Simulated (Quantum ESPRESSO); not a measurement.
# CrIr3: which magnetic order is lowest, part 2 of 2

A self-consistent run ends on one state, which hangs on the start. Several orders of CrIr3 are started in Quantum ESPRESSO and their energies compared.

Quantum ESPRESSO 7.5; PBE; plane waves with GBRV 1.5 PBE potentials, no spin-orbit coupling.

So far, absolute magnetization (μB): step 2 (run 1 (ferro +)) 2.55.

## (4) Run 3, typed as antiferro q=(0,1/2,1/2) +−

This order needs a doubled cell of 8 atoms.

File pw.in:

```
&CONTROL
  calculation = 'scf'
  prefix = 'pwscf'
  outdir = './tmp'
  pseudo_dir = './pseudo'
  disk_io = 'nowf'
/
&SYSTEM
  ibrav = 0
  nat = 8
  ntyp = 3
  ecutwfc = 40
  ecutrho = 280
  nbnd = 73
  occupations = 'smearing'
  smearing = 'fd'
  degauss = 0.00367493
  nspin = 2
  starting_magnetization(1) = 0.1786
  starting_magnetization(2) = -0.1786
  starting_magnetization(3) = 0
/
&ELECTRONS
  conv_thr = 1.6d-08
  electron_maxstep = 150
  mixing_beta = 0.3
/
ATOMIC_SPECIES
Cr1    51.9961 cr_pbe_v1.5.uspp.F.UPF
Cr2    51.9961 cr_pbe_v1.5.uspp.F.UPF
Ir    192.2170 ir_pbe_v1.2.uspp.F.UPF
CELL_PARAMETERS angstrom
   3.8141374133    0.0000000000    0.0000000000
   0.0000000000    7.6282748266    0.0000000000
   0.0000000000    3.8141374133    3.8141374133
ATOMIC_POSITIONS crystal
Cr1     0.0000000000    0.0000000000    0.0000000000
Cr2     0.0000000000    0.5000000000    0.0000000000
Ir      0.0000000000    0.0000000000    0.5000000000
Ir      0.0000000000    0.5000000000    0.5000000000
Ir      0.5000000000    0.2500000000    0.0000000000
Ir      0.5000000000    0.7500000000    0.0000000000
Ir      0.5000000000    0.7500000000    0.5000000000
Ir      0.5000000000    0.2500000000    0.5000000000
K_POINTS automatic
8 4 8 0 0 0
```

Run with:

```
> OMP_NUM_THREADS=1 mpirun -n 2 pw.x -nk 2 -in pw.in > pw.out
```

The program printed:

```text
     [... lines left out ...]
Program PWSCF v.7.5 starts
     [... lines left out ...]
     number of atoms/cell      =            8
     [... lines left out ...]
     number of electrons       =       118.00
     number of Kohn-Sham states=           73
     kinetic-energy cutoff     =      40.0000  Ry
     charge density cutoff     =     280.0000  Ry
     scf convergence threshold =      1.6E-08
     [... lines left out ...]
     16 Sym. Ops., with inversion, found
     [... lines left out ...]
     number of k points=    45  Fermi-Dirac smearing, width (Ry)=  0.0037
     [... lines left out ...]
     iteration # 31     ecut=    40.00 Ry     beta= 0.30
     [... lines left out ...]
     Magnetic moment per site  (integrated on atomic sphere of radius R)
     atom   1 (R=0.292)  charge= 12.6174  magn=  1.3256
     atom   2 (R=0.292)  charge= 12.6172  magn= -1.2817
     atom   3 (R=0.292)  charge= 12.7741  magn= -0.0009
     atom   4 (R=0.292)  charge= 12.7741  magn= -0.0009
     atom   5 (R=0.292)  charge= 12.7767  magn= -0.0012
     atom   6 (R=0.292)  charge= 12.7767  magn= -0.0012
     atom   7 (R=0.292)  charge= 12.7767  magn= -0.0012
     atom   8 (R=0.292)  charge= 12.7767  magn= -0.0012
     [... lines left out ...]
     the Fermi energy is    22.8566 ev
!    total energy              =   -1441.77757685 Ry
     estimated scf accuracy    <       0.00000002 Ry
     smearing contrib. (-TS)   =      -0.00515222 Ry
     [... lines left out ...]
     total magnetization       =     0.04 Bohr mag/cell
     absolute magnetization    =     3.01 Bohr mag/cell
     convergence has been achieved in  31 iterations
```

The job ended after 12 min (2 MPI ranks of Arm Neoverse V2, shared host; peak memory 0.76 GiB).

Spin moment in the atom's sphere by atom:

```csv
atom,spin moment in the atom's sphere (μB)
Cr1,1.33
Cr2,-1.28
Ir3,0.00
Ir4,0.00
Ir5,0.00
Ir6,0.00
Ir7,0.00
Ir8,0.00
```

Read from the output:

```yaml
smearing_term_ts: 0.07010 eV
magnetization: 0.039 μB
absolute_magnetization: 3.012 μB
final_state: antiferromagnetic
```

## (5) Run 4 (antiferro q=(0,0,1/2) +−)

The cell is doubled to 8 atoms to hold this order.

File pw.in:

```
&CONTROL
  calculation = 'scf'
  prefix = 'pwscf'
  outdir = './tmp'
  pseudo_dir = './pseudo'
  disk_io = 'nowf'
/
&SYSTEM
  ibrav = 0
  nat = 8
  ntyp = 3
  ecutwfc = 40
  ecutrho = 280
  nbnd = 73
  occupations = 'smearing'
  smearing = 'fd'
  degauss = 0.00367493
  nspin = 2
  starting_magnetization(1) = 0.1786
  starting_magnetization(2) = -0.1786
  starting_magnetization(3) = 0
/
&ELECTRONS
  conv_thr = 1.6d-08
  electron_maxstep = 150
  mixing_beta = 0.3
/
ATOMIC_SPECIES
Cr1    51.9961 cr_pbe_v1.5.uspp.F.UPF
Cr2    51.9961 cr_pbe_v1.5.uspp.F.UPF
Ir    192.2170 ir_pbe_v1.2.uspp.F.UPF
CELL_PARAMETERS angstrom
   3.8141374133    0.0000000000    0.0000000000
   0.0000000000    3.8141374133    0.0000000000
   0.0000000000    0.0000000000    7.6282748266
ATOMIC_POSITIONS crystal
Cr1     0.0000000000    0.0000000000    0.0000000000
Cr2     0.0000000000    0.0000000000    0.5000000000
Ir      0.0000000000    0.5000000000    0.2500000000
Ir      0.0000000000    0.5000000000    0.7500000000
Ir      0.5000000000    0.5000000000    0.0000000000
Ir      0.5000000000    0.5000000000    0.5000000000
Ir      0.5000000000    0.0000000000    0.2500000000
Ir      0.5000000000    0.0000000000    0.7500000000
K_POINTS automatic
8 8 4 0 0 0
```

The program printed:

```text
     [... lines left out ...]
Program PWSCF v.7.5 starts
     [... lines left out ...]
     number of atoms/cell      =            8
     [... lines left out ...]
     number of electrons       =       118.00
     number of Kohn-Sham states=           73
     kinetic-energy cutoff     =      40.0000  Ry
     charge density cutoff     =     280.0000  Ry
     scf convergence threshold =      1.6E-08
     [... lines left out ...]
     16 Sym. Ops., with inversion, found
     [... lines left out ...]
     number of k points=    45  Fermi-Dirac smearing, width (Ry)=  0.0037
     [... lines left out ...]
     iteration # 26     ecut=    40.00 Ry     beta= 0.30
     [... lines left out ...]
     Magnetic moment per site  (integrated on atomic sphere of radius R)
     atom   1 (R=0.292)  charge= 12.6162  magn=  1.4295
     atom   2 (R=0.292)  charge= 12.6163  magn= -1.4232
     atom   3 (R=0.292)  charge= 12.7752  magn= -0.0003
     atom   4 (R=0.292)  charge= 12.7752  magn= -0.0003
     atom   5 (R=0.292)  charge= 12.7769  magn= -0.0329
     atom   6 (R=0.292)  charge= 12.7768  magn=  0.0326
     atom   7 (R=0.292)  charge= 12.7752  magn= -0.0003
     atom   8 (R=0.292)  charge= 12.7752  magn= -0.0003
     [... lines left out ...]
     the Fermi energy is    22.8617 ev
!    total energy              =   -1441.78427778 Ry
     estimated scf accuracy    <       0.00000001 Ry
     smearing contrib. (-TS)   =      -0.00448628 Ry
     [... lines left out ...]
     total magnetization       =     0.01 Bohr mag/cell
     absolute magnetization    =     3.35 Bohr mag/cell
     convergence has been achieved in  26 iterations
```

Run time: 7.9 min. Hardware: 2 MPI ranks; peak memory 0.74 GiB; 16 min of CPU time.

Numbers from this step:

| Item | Value |
| --- | --- |
| smearing term TS | 0.06104 eV |
| magnetization | 0.005 μB |
| absolute magnetization | 3.347 μB |
| final state | antiferromagnetic |
| largest moment | 1.429 μB |

## (6) Run 5 (no spin polarisation)

File pw.in:

```
&CONTROL
  calculation = 'scf'
  prefix = 'pwscf'
  outdir = './tmp'
  pseudo_dir = './pseudo'
  disk_io = 'nowf'
/
&SYSTEM
  ibrav = 0
  nat = 4
  ntyp = 2
  ecutwfc = 40
  ecutrho = 280
  nbnd = 39
  occupations = 'smearing'
  smearing = 'fd'
  degauss = 0.00367493
/
&ELECTRONS
  conv_thr = 8d-09
  electron_maxstep = 150
  mixing_beta = 0.3
/
ATOMIC_SPECIES
Cr     51.9961 cr_pbe_v1.5.uspp.F.UPF
Ir    192.2170 ir_pbe_v1.2.uspp.F.UPF
CELL_PARAMETERS angstrom
   3.8141374133    0.0000000000    0.0000000000
   0.0000000000    3.8141374133    0.0000000000
   0.0000000000    0.0000000000    3.8141374133
ATOMIC_POSITIONS crystal
Cr      0.0000000000    0.0000000000    0.0000000000
Ir      0.0000000000    0.5000000000    0.5000000000
Ir      0.5000000000    0.5000000000    0.0000000000
Ir      0.5000000000    0.0000000000    0.5000000000
K_POINTS automatic
8 8 8 0 0 0
```

The program printed:

```text
     [... lines left out ...]
Program PWSCF v.7.5 starts
     [... lines left out ...]
     number of atoms/cell      =            4
     [... lines left out ...]
     number of electrons       =        59.00
     number of Kohn-Sham states=           39
     kinetic-energy cutoff     =      40.0000  Ry
     charge density cutoff     =     280.0000  Ry
     scf convergence threshold =      8.0E-09
     [... lines left out ...]
     48 Sym. Ops., with inversion, found
     [... lines left out ...]
     number of k points=    35  Fermi-Dirac smearing, width (Ry)=  0.0037
     [... lines left out ...]
     iteration # 19     ecut=    40.00 Ry     beta= 0.30
     [... lines left out ...]
     the Fermi energy is    22.9127 ev
!    total energy              =    -720.88545212 Ry
     estimated scf accuracy    <          9.4E-10 Ry
     smearing contrib. (-TS)   =      -0.00337388 Ry
     [... lines left out ...]
     convergence has been achieved in  19 iterations
```

Run time: 33 s. Hardware: 2 MPI ranks; peak memory 0.25 GiB.

This step gave:

- smearing term TS: 0.04590 eV
- final state: non-magnetic (no spin polarisation)

## (7) Energies of the orders

An order is kept where moments of 0.15 μB or more survive with the typed signs; meshes match where a doubled cell samples the same k points as the first cell.

Ferrimagnetic means that a moment over 0.15 μB on a transition or rare-earth metal, induced ones included, opposes the net moment. Orders:

```csv
start,final state,typed order kept,energy over the lowest (meV a seeded atom),largest site moment (μB),net moment (μB a cell of the first run),mesh matched,CPU time (s)
ferro +,ferrimagnetic,yes,0,1.78,1.241,yes,162.6
"antiferro q=(1/2,1/2,1/2) +-",non-magnetic,no,211.2,0,0,yes,841.1
"antiferro q=(0,1/2,1/2) +-",antiferromagnetic,yes,165.7,1.326,0.0196,yes,1403
"antiferro q=(0,0,1/2) +-",antiferromagnetic,yes,120.1,1.429,0.002543,yes,949.4
no spin polarisation,non-magnetic,-,211.1,0,0,yes,64.88
```

## (8) A Heisenberg model

E = −Σ J e·e over ordered pairs of unit vectors, so each pair counts twice. As many shells are taken as there are differences of energy, so the couplings are solved for and no residual tests the model; further shells are folded in, and shells whose pairs keep their relative signs in all orders cancel and are not probed. Couplings from the energies:

```csv
pair,distance (Å),neighbours an atom,J (meV)
Cr-Cr,3.814,6,11.4
Cr-Cr,5.394,12,4.66
```

## (9) Results

| Property | Result |
| --- | --- |
| lowest state found | ferrimagnetic (from ferro +) |
| largest site moment | 1.78 μB |
| next state with moments | antiferromagnetic, 120 meV a seeded atom higher |
| state without moments | 211 meV a seeded atom higher |
| J of the weightiest shell (Cr-Cr, 3.81 Å; E = −Σ J e·e, ordered pairs) | 11.4 meV |

In words: 1 start lost its moments. The largest moment changes by 26 % between the kept orders, so a model of rigid spins is rough here. This is the lowest of 5 collinear or spinless starts, no proof of the ground state.

[Logs and program files are shortened in this print: banners, set-up blocks, solver, clock and traceback lines can be left out without a mark of their own.]

[Logs are printed without paths, hosts, clocks, repeated set-up lines and the standing remarks that a program may print on its own settings, such as how far it seeks lower states.]

[Hosts, paths, dates, database ids (printed as entryN), source tags and the programs' standing remarks are cut or masked in the printed files.]

[Where a cell is said to come from a database of computed structures, the database is the Materials Project.]
